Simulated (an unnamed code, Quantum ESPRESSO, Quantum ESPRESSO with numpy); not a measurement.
**Quantum ESPRESSO and the unnamed code on the carriers of RbCl**

Wanted: the same band-edge quantities of RbCl from two programs at one cell.

Main program and level: Quantum ESPRESSO 7.5 and the unnamed code; DFT LDA, scalar-relativistic, plane waves, PseudoDojo stringent norm-conserving pseudopotentials, in the first sound run; inputs show where later runs differ.

This is a report of a sequence of runs, with most program output left out.

## Step 1: The starting structure

Symmetry: Pm-3m, No. 221, cubic system. The conventional cell has a = 3.785 Å, b = 3.785 Å, c = 3.785 Å, α = 90.00°, β = 90.00°, γ = 90.00°. Nearest to Rb lie 8 Cl at 3.28 Å. Nearest to Cl lie 8 Rb at 3.28 Å. Farther neighbours and most contacts between anions are not listed.

## Step 2: Ground state, Quantum ESPRESSO

The self-consistent density of the unstrained cell, on which its band runs build.

scf.in

```
 &control
    calculation='scf',
    prefix='x',
    outdir='./tmp',
    pseudo_dir='./pseudo',
    tprnfor=.true.,
    tstress=.true.,
 /
 &system
    ibrav=0,
    nat=2,
    ntyp=2,
    ecutwfc=56.0,
    occupations='fixed',
    nbnd=10,
 /
 &electrons
    conv_thr=1.0d-12,
    mixing_beta=0.7,
    electron_maxstep=100,
 /
ATOMIC_SPECIES
 Rb     85.4678  Rb.upf
 Cl     35.4500  Cl.upf
CELL_PARAMETERS angstrom
     3.784861856    0.000000000    0.000000000
     0.000000000    3.784861856    0.000000000
     0.000000000    0.000000000    3.784861856
ATOMIC_POSITIONS crystal
 Rb     0.000000000   0.000000000   0.000000000
 Cl     0.500000000   0.500000000   0.500000000
K_POINTS automatic
 6 6 6 0 0 0
```

On the command line:

```sh
OMP_NUM_THREADS=1 mpirun -n 4 pw.x -nk 4 -in scf.in > scf.out
```

Numbers from this step:

```yaml
free_energy: -1187.8449 eV
energy_per_atom: -593.9225 eV
volume_per_atom: 27.11 Å³
pressure: -0.019 GPa
gap_on_the_ground_state_mesh: 5.101 eV
```

At this level the gap is 5.10 eV on the k-mesh of the self-consistent run, which can miss the band edges.

## Step 3: Bands over the whole zone, Quantum ESPRESSO

Transport needs the bands over the whole zone. They are solved at fixed density on 18×18×18 points, with empty bands.

nscf.in

```
 &control
  verbosity = 'high'
    calculation='nscf',
    prefix='x',
    outdir='./tmp',
    pseudo_dir='./pseudo',
 /
 &system
  nbnd = 16
    ibrav=0,
    nat=2,
    ntyp=2,
    ecutwfc=56.0,
    occupations='fixed',
 /
 &electrons
  diago_full_acc = .true.
  diago_thr_init = 1.0d-9
    conv_thr=1.0d-12,
    mixing_beta=0.7,
    electron_maxstep=100,
 /
ATOMIC_SPECIES
 Rb     85.4678  Rb.upf
 Cl     35.4500  Cl.upf
CELL_PARAMETERS angstrom
     3.784861856    0.000000000    0.000000000
     0.000000000    3.784861856    0.000000000
     0.000000000    0.000000000    3.784861856
ATOMIC_POSITIONS crystal
 Rb     0.000000000   0.000000000   0.000000000
 Cl     0.500000000   0.500000000   0.500000000
K_POINTS automatic
 18 18 18 0 0 0
```

On the command line:

```sh
OMP_NUM_THREADS=1 mpirun -n 4 pw.x -nk 4 -in nscf.in > nscf.out
```

This step gave:

* gap on the band mesh: 5.101 eV

## Step 4: Effective masses, Quantum ESPRESSO

Central differences along 13 directions give the curvature at each extremum. Two step lengths are used, which the caption names.

bands.in, as its differences from nscf.in of step 3:

```diff
@@ -2,3 +2,3 @@
   verbosity = 'high'
-    calculation='nscf',
+    calculation='bands',
     prefix='x',
@@ -32,3 +32,12 @@
  Cl     0.500000000   0.500000000   0.500000000
-K_POINTS automatic
- 18 18 18 0 0 0
+K_POINTS crystal
+ 212
+   0.000000000  0.000000000  0.000000000 1
+   0.004819036  0.000000000  0.000000000 1
+   0.000000000  0.004819036  0.000000000 1
+   0.000000000  0.000000000  0.004819036 1
+   0.003407573  0.003407573  0.000000000 1
+   0.003407573 -0.003407573  0.000000000 1
+   0.003407573  0.000000000  0.003407573 1
+   0.003407573  0.000000000 -0.003407573 1
+      [... 204 more points cut here ...]
```

On the command line:

```sh
OMP_NUM_THREADS=1 mpirun -n 4 pw.x -nk 4 -in bands.in > bands.out
```

This step gave:

- gap: 5.101 eV
- least direct gap at the extrema: 5.174 eV

Principal masses from central differences at 0.008 and 0.03 1/Å; none where several bands meet, where no mass tensor could be fitted or where the gap at the point is too small for a parabola; 0.04 and 0.08 1/Å away from Γ, extrapolated to zero step, since the plane-wave count jumps with k. Band extrema:

```
      band  point  k1    k2    k3  valleys in the zone  degeneracy  E - E_VBM (eV)  direct gap there (eV)  m1 (m_e)  m2 (m_e)  m3 (m_e)  DOS mass of one valley (m_e)  conductivity mass (m_e)  non-parabolicity (1/eV)
conduction      Γ   0     0     0                    1           1           5.101                  5.174     0.336     0.336     0.336                         0.336                    0.336                        -
conduction      M   0  -0.5  -0.5                    3           1           5.944                  5.944     0.378     0.603     0.603                         0.516                    0.503                        -
   valence      M   0  -0.5  -0.5                    3           1               0                  5.944     0.515      3.67      3.67                          1.91                     1.21                        -
   valence      Γ   0     0     0                    1           3         -0.0728                  5.174         -         -         -                             -                        -                        -
```

Cartesian directions of the cell. Directional masses, by row:

```
      band  point  branch from the edge  offset from the edge (eV)  m along 100 (m_e)  m along 010 (m_e)  m along 001 (m_e)  m along 110 (m_e)  m along 101 (m_e)  m along 011 (m_e)  m along 111 (m_e)
conduction      Γ                     1                          0              0.336              0.336              0.336              0.336              0.336              0.336              0.336
conduction      M                     1                          0              0.378              0.603              0.603              0.465              0.465              0.603              0.503
   valence      M                     1                          0              0.515               3.67               3.67              0.903              0.903               3.66               1.21
   valence      Γ                     1                          0               5.66               5.66               5.66               5.67               5.67               5.67               2.07
   valence      Γ                     2                          0               5.66               5.66               5.66               1.58               1.58               1.58               2.07
   valence      Γ                     3                          0               0.42               0.42               0.42               0.52               0.52               0.52              0.565
```

The refined gap is 5.101 eV, within a few meV of the value on the ground-state mesh.

## Step 5: Transport from the interpolated bands, Quantum ESPRESSO

Boltzmann transport with one relaxation time: doping only moves the chemical potential, and τ drops out of the Seebeck and Hall coefficients.

This step: DFT LDA, scalar-relativistic, plane waves, PseudoDojo stringent norm-conserving pseudopotentials (Quantum ESPRESSO with numpy post-processing).

Numbers from this step:

* hole density-of-states mass at 300 K: 4.81 m_e, all valleys
* electron density-of-states mass at 300 K: 0.341 m_e, all valleys; rough where light
* gap used: 5.101 eV

Mean of the diagonal. Seebeck coefficient against n-type doping:

```
n-type doping (cm^-3)  300 K (μV/K)  600 K (μV/K)  900 K (μV/K)
               1.0e17          -553          -643          -697
               1.0e18          -356          -446          -499
               3.0e18          -264          -352          -405
               1.0e19          -170          -252          -303
               3.0e19         -99.4          -167          -214
               1.0e20         -47.8         -91.4          -129
               3.0e20         -24.1         -48.2         -75.6
               1.0e21         -25.9         -51.7           -76
```

Mean of the diagonal. Seebeck coefficient against p-type doping:

```
p-type doping (cm^-3)  300 K (μV/K)  600 K (μV/K)  900 K (μV/K)
               1.0e17           913          1045          1098
               1.0e18           714           846           900
               3.0e18           620           752           805
               1.0e19           516           648           701
               3.0e19           423           554           607
               1.0e20           323           451           503
               3.0e20           240           359           409
               1.0e21           166           262           308
```

Settings: bands on 18×18×18 points, 1452 star functions (5 a point), sums on 105×105×105; no shift of the gap.

## Step 6: Deformation potentials, Quantum ESPRESSO

Levels of different cells share no zero. Differences between bands need none; single edges are taken against the potential at the nuclei and a deep semicore band.

This step gave:

```yaml
bulk_modulus: 27.1 GPa
conduction_volume_potential: -3.915 eV, from the deepest semicore band
valence_volume_potential: 1.541 eV, from the deepest semicore band
c11: 53 GPa
c12: 14 GPa
c44: 13.5 GPa
effective_acoustic_potentials: 3.91 eV, electrons, as the scattering model takes them: the volume part, with a shear part where a uniaxial potential or b and d were obtained; below cubic symmetry the r.m.s. over the strain directions that were run, each counted once
volume_deformation_potential_of_the_gap: -5.456 eV, dE_gap/dlnV
pressure_coefficient_of_the_gap: 201.6 meV/GPa
```

Central differences at +-0.01; hydro per unit volume strain; trig: xy = yz = xz; mean over a degenerate set; potential at the nuclei: smooth potential under a Gaussian of 0.2 Å, mean over atoms; neither reference gives absolute potentials. Deformation, by row:

```
strain        band  point  kx (Å⁻¹)  ky (Å⁻¹)  kz (Å⁻¹)  dE/d(strain), from the electrostatic potential at the nuclei (eV)  the same from the deepest semicore band (eV)  lowest branch less the mean (eV)  highest branch less the mean (eV)
 hydro  conduction      Γ         0         0         0                                                             -4.651                                        -3.915                                 -                                  -
 hydro     valence      M         0     -0.83     -0.83                                                              0.805                                         1.541                                 -                                  -
    zz  conduction      Γ         0         0         0                                                             -4.639                                          -3.9                                 -                                  -
    zz     valence      M         0     -0.83     -0.83                                                              2.355                                         3.094                                 -                                  -
    zz     valence      M     -0.83     -0.83         0                                                             -2.307                                        -1.568                                 -                                  -
  trig  conduction      Γ         0         0         0                                                              0.036                                         0.034                                 -                                  -
  trig     valence      M         0     -0.83     -0.83                                                             -0.011                                        -0.013                                 -                                  -
```

One per cent more volume, by uniform scaling, moves the gap of 5.10 eV by -55 meV.

## Step 7: Zone-centre phonons and dielectric response, Quantum ESPRESSO

Polar scattering is set by the two dielectric constants and the longitudinal optical modes, which linear response at the zone centre gives.

This step: DFT LDA, scalar-relativistic, plane waves, PseudoDojo stringent norm-conserving pseudopotentials (Quantum ESPRESSO 7.5).

ph.in

```
phonons
 &inputph
    prefix='x',
    outdir='./tmp',
    fildyn='g.dyn',
    tr2_ph=1.0d-16,
    epsil=.true.,
 /
0.000000000 0.000000000 0.000000000
```

scf.in is that of step 2.

On the command line:

```sh
OMP_NUM_THREADS=1 mpirun -n 4 ph.x -nk 4 -in ph.in > ph.out
```

Numbers from this step:

- Γ frequencies: 4.47, 4.47, 4.47, 120.1, 120.1, 120.1 cm⁻¹ (negative: imaginary), no sum rule, no LO-TO term
- Γ symmetry: T_1u G_15 G_4- I, T_1u G_15 G_4- I, T_1u G_15 G_4- I, T_1u G_15 G_4- I, T_1u G_15 G_4- I, T_1u G_15 G_4- I

ε∞:

```
2.91 0.00 0.00
0.00 2.91 0.00
0.00 0.00 2.91
```

Born charge (rows field, columns displacement), before the sum rule (e), principal values of the symmetric part by kind of site:

```
atom  atoms with these values    low  middle   high   mean
 Rb1                        1   1.23    1.23   1.23   1.23
 Cl2                        1  -1.24   -1.24  -1.24  -1.24
```

In full for Rb1:

```
1.23 0.00 0.00
0.00 1.23 0.00
0.00 0.00 1.23
```

Normalised displacements of the dynamical-matrix file; no sum rule. Modes at Γ, with each element's share of the kinetic energy:

```
mode  frequency (cm⁻¹)          symmetry  Rb %  Cl %
   1               4.5  T_1u G_15 G_4- I    71    29
   2               4.5  T_1u G_15 G_4- I    71    29
   3               4.5  T_1u G_15 G_4- I    71    29
   4             120.1  T_1u G_15 G_4- I    29    71
   5             120.1  T_1u G_15 G_4- I    29    71
   6             120.1  T_1u G_15 G_4- I    29    71
```

Displacements in mode 5 (120.1 cm⁻¹), the largest set to 1:
```
Rb1  0.00  0.00 -0.41
Cl2  0.00  0.00  1.00
```

The ε∞ is isotropic, 2.91. Mean Born charge (rows field, columns displacement), before the sum rule: Rb1 1.23, Cl2 -1.24 e.

## Step 8: Modes, infrared intensities and the static constant, Quantum ESPRESSO

The dynamical matrix is diagonalised with the sum rule, and the modes' dipoles give the ionic part of the static constant.

dynmat.in

```
 &input
    fildyn='g.dyn',
    asr='simple',
    fileig='dynmat.eig',
    lperm=.true.,
 /
```

On the command line:

```sh
dynmat.x -in dynmat.in > dynmat.out
```

This step gave:

| Item | Value |
| --- | --- |
| frequencies | 0, 0, 0, 120, 120, 120 cm⁻¹ |

Unit eigenvectors of the mass-weighted matrix after the sum rule; no LO-TO term. Modes at Γ, with each element's share of the kinetic energy:

```
mode  frequency (cm⁻¹)          symmetry  Rb %  Cl %
   1               0.0  T_1u G_15 G_4- I    71    29
   2               0.0  T_1u G_15 G_4- I    71    29
   3               0.0  T_1u G_15 G_4- I    71    29
   4             120.0  T_1u G_15 G_4- I    29    71
   5             120.0  T_1u G_15 G_4- I    29    71
   6             120.0  T_1u G_15 G_4- I    29    71
```

Each mode apart, no LO-TO term. Lines of the infrared spectrum (strongest = 100):

```
position (cm⁻¹)  lines merged             label  IR intensity, relative
            120             3  T_1u G_15 G_4- I                     100
```

ε₀ (ions relaxed, fixed cell):

```
6.75 0.00 0.00
0.00 6.75 0.00
0.00 0.00 6.75
```

The highest mode in this list at Γ, 120.0 cm⁻¹, is mostly motion of Cl (71 % of the kinetic energy). The infrared spectrum is led by the line at 120 cm⁻¹ (T_1u G_15 G_4- I).

## Step 9: Bands over the whole zone, the unnamed code

This step: DFT LDA, scalar-relativistic, plane waves, PAW (unnamed code).

input.yaml

```yaml
crystal:
  lattice:
    - [3.784861856, 0.0, 0.0]
    - [0.0, 3.784861856, 0.0]
    - [0.0, 0.0, 3.784861856]
  atoms:
    - { symbol: Rb, position: [0.0, 0.0, 0.0] }
    - { symbol: Cl, position: [0.5, 0.5, 0.5] }
kpoints:
  mp_grid: { grid: [6, 6, 6] }
  band_path:
    path:
      - [[0.0, 0.0, 0.0], [0.0, 0.5, 0.0], [0.5, 0.5, 0.0], [0.0, 0.0, 0.0], [0.5, 0.5, 0.5], [0.0, 0.5, 0.0]]
      - [[0.5, 0.5, 0.5], [0.5, 0.5, 0.0]]
    npoints: 8
hamiltonian:
  xc: lda
scf:
  occupations: { method: gaussian, width: 0.01 }
  n_extra_bands: 8
output:
  eigenvalues: true
  boltztrap: { nscf_kmesh: [18, 18, 18] }
checkpoint:
  read: start.run
  write: ck
  compress: false
  write_wavefunctions: false
  write_every: 100000
```

On the command line:

```sh
dft run input.yaml --threads 4 --pin off --max-ram 9216MiB --backend cpu --events-out ev --progress --plain --runs-dir out
```

Wall time 1.6 s (4 threads); peak memory 0.32 GiB.

This step gave:

```yaml
free_energy: -4218.7514 eV
energy_per_atom: -2109.3757 eV
gap_on_the_ground_state_mesh: 5.102 eV
direct_gap_on_the_ground_state_mesh: 5.174 eV
```

Electronic bands along the path, in eV, zero at the Fermi level of the run; v1 is the highest filled band, c1 the lowest empty one:

```
    point     v3     v2     v1    c1    c2    c3    c4
        Γ  -2.62  -2.62  -2.62  2.55  3.25  3.25  8.65
  halfway  -3.66  -2.72  -2.72  3.80  4.04  4.76  8.38
        X  -4.44  -2.82  -2.82  4.80  5.97  6.16  6.94
  halfway  -3.95  -3.19  -2.69  4.29  5.06  6.86  7.12
        M  -3.48  -3.48  -2.55  3.39  4.24  6.21  6.21
  halfway  -3.67  -3.14  -2.70  4.28  4.62  5.76  7.17
        Γ  -2.62  -2.62  -2.62  2.55  3.25  3.25  8.65
  halfway  -3.37  -3.33  -3.33  5.59  5.81  5.81  6.38
        R  -4.12  -4.12  -4.12  7.33  7.33  7.33  7.61
  halfway  -3.85  -3.53  -3.07  5.21  5.58  5.83  7.12
        X  -4.44  -2.82  -2.82  4.80  5.97  6.16  6.94
jump to R  -4.12  -4.12  -4.12  7.33  7.33  7.33  7.61
  halfway  -3.80  -3.80  -3.43  4.97  5.91  6.44  6.44
        M  -3.48  -3.48  -2.55  3.39  4.24  6.21  6.21
```

The path shows an indirect gap of 5.10 eV (valence top at M, conduction bottom at Γ). The least direct gap is 5.17 eV.

## Step 10: Effective masses, the unnamed code

input.yaml, the sections that differ from step 9:

```yaml
kpoints:
  mp_grid: { grid: [6, 6, 6] }
output:
  eigenvalues: true
  eigenstates:
    kpoints:
      - [0.0, 0.0, 0.0]
      - [0.004819036, 0.0, 0.0]
      - [0.0, 0.004819036, 0.0]
      - [0.0, 0.0, 0.004819036]
      - [0.003407573, 0.003407573, 0.0]
      - [0.003407573, -0.003407573, 0.0]
      - [0.003407573, 0.0, 0.003407573]
      - [0.003407573, 0.0, -0.003407573]
      [... 204 more points cut here ...]
# crystal, hamiltonian, scf, checkpoint: as in step 9
```

The job ended after 1.6 s (4 threads; peak memory 0.32 GiB).

This step gave:

```yaml
gap: 5.102 eV
```

Principal masses from central differences at 0.008 and 0.03 1/Å; none where several bands meet, where no mass tensor could be fitted or where the gap at the point is too small for a parabola. Band extrema:

```
      band  point  k1    k2    k3  valleys in the zone  degeneracy  E - E_VBM (eV)  direct gap there (eV)  m1 (m_e)  m2 (m_e)  m3 (m_e)  DOS mass of one valley (m_e)  conductivity mass (m_e)  non-parabolicity (1/eV)
conduction      Γ   0     0     0                    1           1           5.102                  5.174     0.332     0.332     0.332                         0.332                    0.332                        -
conduction      M   0  -0.5  -0.5                    3           1           5.944                  5.944     0.378     0.603     0.603                         0.516                    0.503                        -
   valence      M   0  -0.5  -0.5                    3           1               0                  5.944     0.515      3.66      3.66                           1.9                     1.21                        -
   valence      Γ   0     0     0                    1           3         -0.0719                  5.174         -         -         -                             -                        -                        -
```

Cartesian directions of the cell. Directional masses, by row:

```
      band  point  branch from the edge  offset from the edge (eV)  m along 100 (m_e)  m along 010 (m_e)  m along 001 (m_e)  m along 110 (m_e)  m along 101 (m_e)  m along 011 (m_e)  m along 111 (m_e)
conduction      Γ                     1                          0              0.333              0.333              0.333              0.331              0.331              0.331              0.331
conduction      M                     1                          0              0.378              0.603              0.603              0.465              0.465              0.603              0.503
   valence      M                     1                          0              0.514               3.64               3.64              0.903              0.903               3.65               1.21
   valence      Γ                     1                          0               5.67               5.67               5.67               5.68               5.68               5.68               2.08
   valence      Γ                     2                          0               5.67               5.67               5.67               1.58               1.58               1.58               2.08
   valence      Γ                     3                          0               0.42               0.42               0.42               0.52               0.52               0.52              0.565
```

The refined gap is 5.102 eV, within a few meV of the value on the ground-state mesh.

[end of part 1 of 2]

[Launcher and loader lines and one remark on files are left out of these logs.]

[Logs are printed without paths, hosts, clocks, repeated set-up lines and the standing remarks that a program may print on its own settings, such as how far it seeks lower states.]

[Hosts, paths, dates, database ids (printed as entryN), source tags and the programs' standing remarks are cut or masked in the printed files.]
